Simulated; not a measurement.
# Calculated records

## Ca3TlN (Pm-3m): phonons and vibrational spectra

Symmetry: Pm-3m, No. 221, cubic system. Conventional cell: a = 4.875 Å, b = 4.875 Å, c = 4.875 Å, α = 90.00°, β = 90.00°, γ = 90.00°. Nearest to Ca lie 2 N at 2.44 Å. Nearest to Tl lie 12 Ca at 3.45 Å. N has 6 Ca at 2.44 Å nearest. Farther neighbours and most contacts between anions are not listed.

```
method                                                  : DFT PBEsol, scalar-relativistic, plane waves, PAW; PAW set soft_1
program                                                 : unnamed code
settings of one run                                     : cutoff 420 eV, 8×8×8 k-mesh, 2×2×2 q-mesh, Methfessel-Paxton occupations, smearing width 0.2 eV, PAW set soft 1
cost                                                    : 4 runs, 5.9 min in all on 4 threads of Arm Neoverse V1, shared host (the runs of this entry)
notes                                                   : With no gap, or one that is small against the smearing, the frequencies hang on the k mesh and the smearing, most of all near Kohn anomalies. Spin-orbit coupling is left out, which can matter for the heavy elements here. The PAW files were made for PBE and serve the other functionals too. These are harmonic frequencies at zero temperature: anharmonic shifts, linewidths and thermal expansion are left out.
space group after relaxation (within 0.01 Å)            : Pm-3m
volume per atom                                         : 23.2 Å³
electronic character                                    : no gap on this mesh
highest optical mode at the zone centre (no LO-TO term) : 283 cm⁻¹
lowest optical zone-centre mode                         : 90.4 cm⁻¹
lowest mode on the q mesh (acoustic modes at Γ apart)   : 52.1 cm⁻¹
highest frequency on the path or at a solved wavevector : 365 cm⁻¹
zero-point energy per atom                              : 32.3 meV
heat capacity at 300 K                                  : 23.2 J/(mol atoms K)
vibrational entropy at 300 K                            : 34.7 J/(mol atoms K)
Debye temperature (second moment)                       : 366 K
imaginary modes on the 2×2×2 q mesh                     : none
```

The structure is a minimum as far as tested: no mode is imaginary at the 4 irreducible wavevectors of the 2×2×2 mesh, and the softest away from the acoustic zeros lies at 52 cm⁻¹. The optical modes at Γ span 90 to 283 cm⁻¹.

[Logs are printed without paths, hosts, clocks, repeated set-up lines and the standing remarks that a program may print on its own settings, such as how far it seeks lower states.]

[Hosts, paths, dates, database ids (printed as entryN), source tags and the programs' standing remarks are cut or masked in the printed files.]
